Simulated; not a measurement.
**WSe2 (layers cut from the bulk crystal): the gap up the ladder of methods**

Wanted: a ladder of band gaps for WSe2 (layers cut from the bulk crystal), from density functionals to G0W0.

Method: density functionals, hybrids and G0W0, plane waves, PAW.

## 1. The structure

The cell holds 9 atoms: 6 Se and 3 W. Cell: a = 3.234 Å, b = 3.234 Å, c = 54.800 Å, α = 90.0°, β = 90.0°, γ = 120.0°. It derives from WSe2. Regions: layer 1, 3 atoms (2 Se and 1 W); layer 2, 3 atoms (2 Se and 1 W); layer 3, 3 atoms (2 Se and 1 W). Vacuum lies along c.

The structure was relaxed with PBEsol-D3(BJ). At the settings of the band run the largest force is still 0.10 eV/Å. The runs that relaxed it are not among those shown. Spin-orbit coupling is left out unless a step names it. The Coulomb interaction is cut off across the vacuum.

The logs state that the PAW files were generated under PBE.

## 2. PBEsol on the 6×6×1 mesh

Levels along a band path and on the mesh show where this functional puts the band edges.

This step: DFT, PBEsol, plane waves, PAW; PAW set soft_1.

The input, input.yaml:

```yaml
crystal:
  lattice:
    - [3.2337893724, 0.0, 0.0]
    - [-1.6168946862, 2.800543747, 0.0]
    - [0.0, 0.0, 54.8]
  atoms:
    - { symbol: Se, position: [0.3333333333, 0.6666666667, 0.3559884775] }
    - { symbol: W, position: [0.6666666667, 0.3333333333, 0.3866714842] }
    - { symbol: Se, position: [0.3333333333, 0.6666666667, 0.4173668767] }
    - { symbol: Se, position: [0.6666666667, 0.3333333333, 0.4693430122] }
    - { symbol: W, position: [0.3333333333, 0.6666666667, 0.5] }
    - { symbol: Se, position: [0.6666666667, 0.3333333333, 0.5306569878] }
    - { symbol: Se, position: [0.3333333333, 0.6666666667, 0.5826331233] }
    - { symbol: W, position: [0.6666666667, 0.3333333333, 0.6133285158] }
    - { symbol: Se, position: [0.3333333333, 0.6666666667, 0.6440115225] }
  periodic: [true, true, false]
kpoints:
  mp_grid: { grid: [6, 6, 1] }
  band_path:
    path:
      - [0, 0, 0]
      - [0.5, 0, 0]
      - [0.3333333333333, 0.3333333333333, 0]
      - [0, 0, 0]
    npoints: 10
hamiltonian:
  xc: pbesol
  pseudopotentials: { kind: paw, paw: { folder: soft_1 }, xc_functional: pbe }
scf:
  occupations: { method: fermi_dirac, width: 0.02 }
  n_extra_bands: 7
output:
  eigenvalues: true
  forces: true
  stress: true
  write_density: true
  write_potential: true
  elf: true
  volumetric_format: npy
```

Command:

```console
> dft run input.yaml --threads 2 --pin off --max-ram 92160MiB --backend cuda --events-out ev --progress --plain --runs-dir out --devices 1 --max-vram 13GiB
```

Numbers of over 12 decimals in the logs are rounded to 6 here.

The program printed:

```text
scf.n_extra_bands = 7 over 69 filled bands (N_el = 138.0): the run solves 76 bands
GPUs: using 1 of 1 available (devices: 1).
Engine: dft, x86_64-unknown-linux-gnu
Pseudopotentials: kind: paw
Pseudopotential: Se, paw, valence charge 16, recommended cutoff 420 eV (normal), soft_1/Se.paw
Pseudopotential: W, paw, valence charge 14, recommended cutoff 420 eV (normal), soft_1/W.paw
Functional definition: PBEsol
  exchange = pbesol_x
  correlation = pbesol_c
device memory: the entry about to start is reckoned to put 4.7 GiB on a device that reports 61.9 GiB free (of which the cap on the GPU budget leaves the run 13.0 GiB)
GPU FFT provider: cuFFT
GPU libraries: cuBLAS 13.8.2, cuFFT 12.4.0, cuSOLVER 12.3.4
Crystal: 9 atoms, lattice volume = 496.289 Å³
Basis set: ecut = 420 eV, 9891 PW (Γ), exchange–correlation on 48×48×750 points (8 copies of the dense FFT grid, shifted against one another)
Bands: 76, of which v1, the nominal top of the filled ones, is band 69 counted from 1 (68 counted from 0)
Symmetry: 12 space group operations
Space group: P-6m2 (ITA 187), of the structure as read, at distance tolerance 7.9e-5 Å
k-points: 7 of 36 (time reversal used)
Non-local potential: Se, projectors of the file, l = 0: 2, l = 1: 2, l = 2: 3, l = 3: 1
Non-local potential: W, projectors of the file, l = 0: 3, l = 1: 2, l = 2: 2, l = 3: 1
PAW form: soft (Blöchl's): semilocal exchange-correlation on the pseudo side does not see the compensation charge
PAW frozen core: Se, regenerated for the run's functional, and the local potential with it (the file was generated under x = pbe(κ = 0.804, μ = 0.219515), c = pbe(β = 0.066725))
PAW frozen core: W, regenerated for the run's functional, and the local potential with it (the file was generated under x = pbe(κ = 0.804, μ = 0.219515), c = pbe(β = 0.066725))
PAW one-centre angular grid: Se, 590 points (default); XC on 64 Gauss nodes
PAW one-centre angular grid: W, 590 points (default); XC on 64 Gauss nodes
Initial density: superposition of atomic densities (neutral atoms: chi_scale 0, normalization atom)
Initial wavefunctions: pseudopotential atomic-orbital guess
GPU buffer pool allocated for 216000 grid points (all kernels)
GPU transforms: local potential and band sums: pruned to the plane-wave sphere, on 24×24×375
Functional: x = pbesol(κ = 0.804, μ = 0.123457), c = pbesol(β = 0.046)
iter 1 solved again at ethr=2.73e-3 eV; its pass at ethr=3.10e-3 eV (dr2=3.77e0 eV) is discarded
SCF iter   1: F=—  HF=-63324.291985 eV  |F-HF|=—  |Δ(HF+E_count)|=         —  Δρ=2.04e-2  dr2=3.68e0  ethr=2.73e-3  ⟨swp⟩=2.0  Hψ=3682  notcnv=0
preconditioner: auto → Resta (q_TF=auto, 2.204 Å⁻¹)  ε∞=3.3  [insulator: Δε(μ)=0.971 eV  Ē_g=8.069 eV  σ=0.020 eV  W_gap=1.00  n_scr=38 (ndim 8)  ℏωp=12.2 eV  f_vac=0.648  D(μ)=0.00/eV (n_scr^D=0)  ε∞_Penn≈3.3  vacuum switching on, ρ_ref=4.7e-3 e/Å³]
SCF iter   2: F=—  HF=-63323.443901 eV  |F-HF|=—  |Δ(HF+E_count)|=   8.48e-1  Δρ=1.14e-2  dr2=6.01e-1  ethr=2.67e-3  ⟨swp⟩=3.1  Hψ=940  notcnv=0
SCF iter   3: F=—  HF=-63323.323470 eV  |F-HF|=—  |Δ(HF+E_count)|=   1.20e-1  Δρ=5.47e-3  dr2=5.87e-1  ethr=4.36e-4  ⟨swp⟩=4.0  Hψ=1146  notcnv=0  defer=10
SCF iter   4: F=—  HF=-63323.239496 eV  |F-HF|=—  |Δ(HF+E_count)|=   8.40e-2  Δρ=1.46e-3  dr2=1.23e-2  ethr=4.26e-4  ⟨swp⟩=3.3  Hψ=752  notcnv=0  defer=10
SCF iter   5: F=—  HF=-63323.242308 eV  |F-HF|=—  |Δ(HF+E_count)|=   2.81e-3  Δρ=6.23e-4  dr2=1.75e-2  ethr=8.94e-6  ⟨swp⟩=4.9  Hψ=1463  notcnv=0  defer=10
SCF iter   6: F=—  HF=-63323.240954 eV  |F-HF|=—  |Δ(HF+E_count)|=   1.35e-3  Δρ=3.11e-4  dr2=1.00e-3  ethr=8.94e-6  ⟨swp⟩=3.4  Hψ=797  notcnv=0  defer=11
SCF iter   7: F=—  HF=-63323.241432 eV  |F-HF|=—  |Δ(HF+E_count)|=   4.78e-4  Δρ=1.15e-4  dr2=2.79e-4  ethr=7.26e-7  ⟨swp⟩=4.1  Hψ=1067  notcnv=0  defer=11
SCF iter   8: F=—  HF=-63323.241365 eV  |F-HF|=—  |Δ(HF+E_count)|=   6.64e-5  Δρ=7.34e-5  dr2=1.14e-4  ethr=2.02e-7  ⟨swp⟩=3.7  Hψ=999  notcnv=0  defer=11
SCF iter   9: F=—  HF=-63323.241125 eV  |F-HF|=—  |Δ(HF+E_count)|=   2.40e-4  Δρ=2.58e-5  dr2=7.28e-6  ethr=8.24e-8  ⟨swp⟩=3.3  Hψ=827  notcnv=0  defer=11
SCF iter  10: F=—  HF=-63323.241768 eV  |F-HF|=—  |Δ(HF+E_count)|=   6.43e-4  Δρ=9.99e-6  dr2=8.32e-7  ethr=5.28e-9  ⟨swp⟩=3.4  Hψ=981  notcnv=0  defer=11
SCF iter  11: F=—  HF=-63323.241769 eV  |F-HF|=—  |Δ(HF+E_count)|=   3.76e-7  Δρ=3.95e-6  dr2=1.03e-7  ethr=6.03e-10  ⟨swp⟩=3.9  Hψ=1281  notcnv=0  defer=11
SCF iter  12: F=-63323.241769 eV  HF=-63323.241769 eV  |F-HF|=2.01e-8  |Δ(HF+E_count)|=   1.46e-7  Δρ=8.61e-7  dr2=7.42e-9  ethr=7.25e-11  ⟨swp⟩=24.9  Hψ=5593  notcnv=0
SCF 1 converged in 12 iterations: F = -63323.241769 eV  dr2 = 7.42e-9
[...]
device memory: the entry about to start is reckoned to put 3.3 GiB on a device that reports 59.3 GiB free (of which the cap on the GPU budget leaves the run 13.0 GiB)
NSCF: frozen V_eff on 31 k-points
WARN: The output density's exchange-correlation potential varies sharply where the density is thin. Do not read a vacuum level from v_tot or v_xc, or from such a field of the output density. On a cell that repeats whose density bears no net charge and no dipole along the vacuum's axis use v_es (v_loc + v_h of the components); under efield.dipole_correction with no amplitude use v_es + v_field, which holds any externa [...]
SCF converged after 12 iterations
Free energy (F): -63323.241769 eV
Harris-Foulkes:  -63323.241769 eV  (|F-HF|=2.01e-8)
Internal energy: -63323.241769 eV  (E = F + TS)
E sigma→0 (E₀):  -63323.241769 eV
Fermi energy:    -4.316230 eV
--- Per-component energies (eV) ---
  E_band       = -4979.457134
  E_kinetic    = 1942.114171
  E_local      = -1464834.419168  (includes V_loc(G=0)·N_el)
  E_nonlocal   = -2183.803187
  E_hartree    = 731483.305895
  E_xc         = -1310.789728
  E_vxc        = -1242.916423  (∫ρ·V_xc dr)
  E_paw        = -37870.921845  (= ΣΔE_a)
  E_vpaw       = -1626.987693  (= ΣTr[D̂ρ^β])
  E_aug_tail   = -0.001738  (compensation charges beyond the density's cutoff)
  E_ewald      = 709444.557547
  E_core_change = 6.716284  (= ΣΔE_core)
  E_smearing   = -0.000000  (= −TS)
  E_closure    = -0.000000  (closes the sum)
  Σ components = -63323.241769   (vs F -63323.241769, Δ=0.00e0)
--- Forces (eV/Å), atoms counted from 1 ---
  atom   1  Se     0.00000000     0.00000000    -0.09204145
  atom   2  W     -0.00000000    -0.00000000    -0.10076462
  atom   3  Se     0.00000000     0.00000000    -0.04236230
  atom   4  Se    -0.00000000    -0.00000000     0.01199735
  atom   5  W      0.00000000     0.00000000     0.00000000
  atom   6  Se    -0.00000000    -0.00000000    -0.01199735
  atom   7  Se     0.00000000     0.00000000     0.04236230
  atom   8  W     -0.00000000    -0.00000000     0.10076462
  atom   9  Se     0.00000000     0.00000000     0.09204145
  max |Σ_I F_I| component: 1.13e-16 eV/Å
--- 2D stress c σ (N/m, compression-positive) ---
        6.704852       0.000000       0.000000
        0.000000       6.704852       0.000000
        0.000000       0.000000       0.000000
  P = ½ c Tr σ = 6.7049 N/m
--- Band table (eV; the first three rows and the last of 7) ---
  k-point 0: bands = [... 65 lower, -6.1802, -5.9126, -5.0300, -4.7628, -2.0415, -2.0415, -2.0332, -2.0332, ... 3 higher]
  k-point 1: bands = [... 65 lower, -6.1422, -5.9188, -5.5565, -5.5207, -3.0430, -2.8601, -2.6115, -2.4733, ... 3 higher]
  k-point 2: bands = [... 65 lower, -6.3176, -6.3040, -6.1816, -6.1020, -3.1820, -2.9121, -2.7696, -2.6581, ... 3 higher]
  k-point 6: bands = [... 65 lower, -7.4011, -5.2962, -5.1468, -4.9963, -3.2803, -3.2650, -3.2646, -3.0274, ... 3 higher]
```

Elapsed: 16 s, on 1 × NVIDIA H100 80GB HBM3 (shared by 6 runs) with 2 threads of AMD EPYC 7R13 (Zen 3), shared host; peak memory 1.2 GiB.

This step gave:

```yaml
filled_bands: 69
gap: 0.9289 eV
valence_top_at: Γ
conduction_bottom_at: k = (0.167, 0.167, 0.000)
least_direct_gap: 1.716 eV
cell_height: 54.80 Å
thickness_between_outer_atoms: 15.78 Å
ionisation_potential_top_face: 4.763 eV
electron_affinity_top_face: 3.834 eV
```

Over mesh and path the gap is 0.929 eV, from k = Γ to k = (0.167, 0.167, 0.000). The least direct gap found is 1.716 eV, at k = (0.333, 0.333, 0.000). The program's warnings for this run: xc potential rough in thin density.

## 3. PBEsol+SOC on the 6×6×1 mesh

This run has two-component orbitals with spin-orbit coupling.

This step: DFT, PBEsol with spin-orbit coupling, plane waves, PAW; PAW set soft_1.

Changes to input.yaml since step 2:

```diff
@@ -20,13 +20,16 @@
     path:
-      - [0, 0, 0]
-      - [0.5, 0, 0]
-      - [0.3333333333333, 0.3333333333333, 0]
-      - [0, 0, 0]
-    npoints: 10
+      - [0.0, 0.0, 0.0]
+      - [0.5, 0.0, 0.0]
+      - [0.3333333333, 0.3333333333, 0.0]
+      - [0.1666666667, 0.1666666667, 0.0]
+    npoints: 1
 hamiltonian:
   xc: pbesol
-  pseudopotentials: { kind: paw, paw: { folder: soft_1 }, xc_functional: pbe }
+  pseudopotentials: { kind: paw_fr, paw: { folder: soft_1 }, xc_functional: pbe }
 scf:
   occupations: { method: fermi_dirac, width: 0.02 }
-  n_extra_bands: 7
+  n_extra_bands: 14
+magnetization:
+  noncollinear: true
+  spin_orbit: true
 output:
@@ -35,5 +38 @@
   stress: true
-  write_density: true
-  write_potential: true
-  elf: true
-  volumetric_format: npy
```

The program printed:

```text
[...]
GPUs: using 1 of 1 available (devices: 1).
[...]
non-collinear run that drives no moment, with spin-orbit: no starting moment large enough to seed its density (crystal.atoms[].spin), no starting occupations that ask for one, no magnetisation constraint and no magnetic field, so the semilocal B_xc is pinned to zero
[...]
GPU FFT provider: cuFFT
GPU libraries: cuBLAS 13.8.2, cuFFT 12.4.0, cuSOLVER 12.3.4
Crystal: 9 atoms, lattice volume = 496.289 Å³
Basis set: ecut = 420 eV, 9891 PW (Γ), exchange–correlation on 48×48×750 points (8 copies of the dense FFT grid, shifted against one another)
Bands: 152, of which v1, the nominal top of the filled ones, is band 138 counted from 1 (137 counted from 0)
Symmetry: 12 space group operations + 12 with time reversal
[...]
k-points: 7 of 36 (time reversal used)
[...]
atom   5  W      0.00000000     0.00000000     0.00000000
  atom   6  Se    -0.00000000    -0.00000000     0.00127984
  atom   7  Se     0.00000000     0.00000000     0.02859565
  atom   8  W      0.00000000    -0.00000000     0.10198998
  atom   9  Se     0.00000000     0.00000000     0.10219232
  max |Σ_I F_I| component: 1.08e-16 eV/Å
--- 2D stress c σ (N/m, compression-positive) ---
        6.652773       0.000000       0.000000
        0.000000       6.652773       0.000000
        0.000000       0.000000       0.000000
  P = ½ c Tr σ = 6.6528 N/m
--- Band table (eV; the first three rows and the last of 7) ---
  k-point 0: bands = [... 134 lower, -4.9815, -4.9815, -4.6970, -4.6970, -2.2005, -2.2005, -2.1627, -2.1627, ... 10 higher]
  k-point 1: bands = [... 134 lower, -5.5201, -5.5201, -5.4692, -5.4692, -3.0401, -3.0401, -2.8605, -2.8605, ... 10 higher]
  k-point 2: bands = [... 134 lower, -6.0831, -6.0831, -6.0102, -6.0102, -3.2028, -3.2028, -2.9604, -2.9604, ... 10 higher]
  k-point 6: bands = [... 134 lower, -5.3458, -4.9203, -4.8917, -4.8441, -3.3913, -3.3751, -3.3274, -3.2819, ... 10 higher]
[key lines of the parts left out:]
SCF converged after 12 iterations
Magnetization: |M| = 0.0000 μB,  M = (+0.0000, +0.0000, +0.0000) μB
Free energy (F): -63396.579217 eV
Fermi energy:    -4.283284 eV
```

The job ended after 14 s (1 × NVIDIA H100 80GB HBM3 (shared by 6 runs) with 2 threads; peak memory 1.3 GiB; 20 s of CPU time).

This step gave:

```yaml
gap: 0.8588 eV
valence_top_at: Γ
conduction_bottom_at: k = (0.167, 0.167, 0.000)
least_direct_gap: 1.453 eV
cell_height: 54.80 Å
thickness_between_outer_atoms: 15.78 Å
ionisation_potential_top_face: 4.697 eV
electron_affinity_top_face: 3.838 eV
```

Over mesh and listed points the gap is 0.859 eV, from k = Γ to k = (0.167, 0.167, 0.000). The least direct gap found is 1.453 eV, at k = (0.333, 0.333, 0.000). PBEsol+SOC against PBEsol: 0.859 − 0.929 = −0.070 eV, with the same mesh, set of files (read in its fully relativistic form for the spin-orbit run) and cutoff, and both edges at the same k points. The spin-orbit run sees mesh and listed points alone, so its gap is an upper bound: the coupling can move an edge off these points, the more so as this crystal has no centre of inversion, and the change over the zone, its sign included where it is small, is not known.

## 4. HSE06 on the 6×6×1 mesh

HSE06 mixes in a quarter of exact exchange at short range.

This step: DFT, HSE06, plane waves, PAW; PAW set soft_1.

Changes to input.yaml since step 3:

```diff
@@ -26,13 +26,12 @@
 hamiltonian:
-  xc: pbesol
-  pseudopotentials: { kind: paw_fr, paw: { folder: soft_1 }, xc_functional: pbe }
+  xc: hse06
+  pseudopotentials: { kind: paw, paw: { folder: soft_1 } }
 scf:
-  occupations: { method: fermi_dirac, width: 0.02 }
-  n_extra_bands: 14
-magnetization:
-  noncollinear: true
-  spin_orbit: true
+  occupations: { method: fixed }
+  n_extra_bands: 7
 output:
   eigenvalues: true
-  forces: true
-  stress: true
+  write_density: true
+  write_potential: true
+  elf: true
+  volumetric_format: npy
```

The program printed:

```text
[...]
GPUs: using 1 of 1 available (devices: 1).
[...]
davidson cushion auto → on  (no smearing: the cushion is to keep the highest requested band from converging to the state above it; pin scf.eigensolver.cushion to override)
[...]
GPU FFT provider: cuFFT
GPU libraries: cuBLAS 13.8.2, cuFFT 12.4.0, cuSOLVER 12.3.4
Crystal: 9 atoms, lattice volume = 496.289 Å³
Basis set: ecut = 420 eV, 9891 PW (Γ)
[...]
k-point 0: bands = [... 65 lower, -6.6533, -6.3233, -5.3926, -5.0544, -1.7108, -1.7108, -1.7027, -1.7027, ... 3 higher]
  k-point 1: bands = [... 65 lower, -6.6772, -6.3551, -5.9699, -5.8965, -2.7648, -2.5782, -2.3035, -2.2047, ... 3 higher]
  k-point 2: bands = [... 65 lower, -6.8653, -6.8216, -6.7338, -6.6453, -2.9140, -2.6253, -2.4925, -2.3719, ... 3 higher]
  k-point 6: bands = [... 65 lower, -8.0963, -5.6192, -5.4599, -5.3015, -3.0896, -3.0721, -3.0715, -2.7033, ... 3 higher]
  the weakly bound empty levels are not read free of the cell's end (exact_exchange)
[key lines of the parts left out:]
Free energy (F): -63988.723028 eV
Fermi energy:    -5.054360 eV
```

It took 72 s on 1 × NVIDIA H100 80GB HBM3 (shared by 6 runs) with 2 threads; peak memory 2.2 GiB.

This step gave:

| Property | Result |
| --- | --- |
| gap | 1.422 eV |
| valence top at | Γ |
| conduction bottom at | k = (0.167, 0.167, 0.000) |
| least direct gap | 2.212 eV |
| ionisation potential (top face) | 5.054 eV |
| electron affinity (top face) | 3.632 eV |
| exact-exchange fraction | 0.25 |

Over mesh and listed points the gap is 1.422 eV, from k = Γ to k = (0.167, 0.167, 0.000). The least direct gap found is 2.212 eV, at k = (0.333, 0.333, 0.000). HSE06 against PBEsol: 1.422 − 0.929 = +0.493 eV, with the same mesh, files and cutoff, and both edges at the same k points. The program's warnings for this run: xc potential rough in thin density.

(Part 1 of 2 ends here.)

[Paths, hosts, dates, memory and timing lines, banners, echoed tables and standing remarks are left out of the program output.]

[Logs are printed without paths, hosts, clocks, repeated set-up lines and the standing remarks that a program may print on its own settings, such as how far it seeks lower states.]

[Runs of the session that timed out or met a known fault of the program may be left out.]

[Cells called generated may have been cut or substituted from an entry of the Crystallography Open Database or the Materials Project.]

[Hosts, paths, dates, database ids (printed as entryN), source tags and the programs' standing remarks are cut or masked in the printed files.]
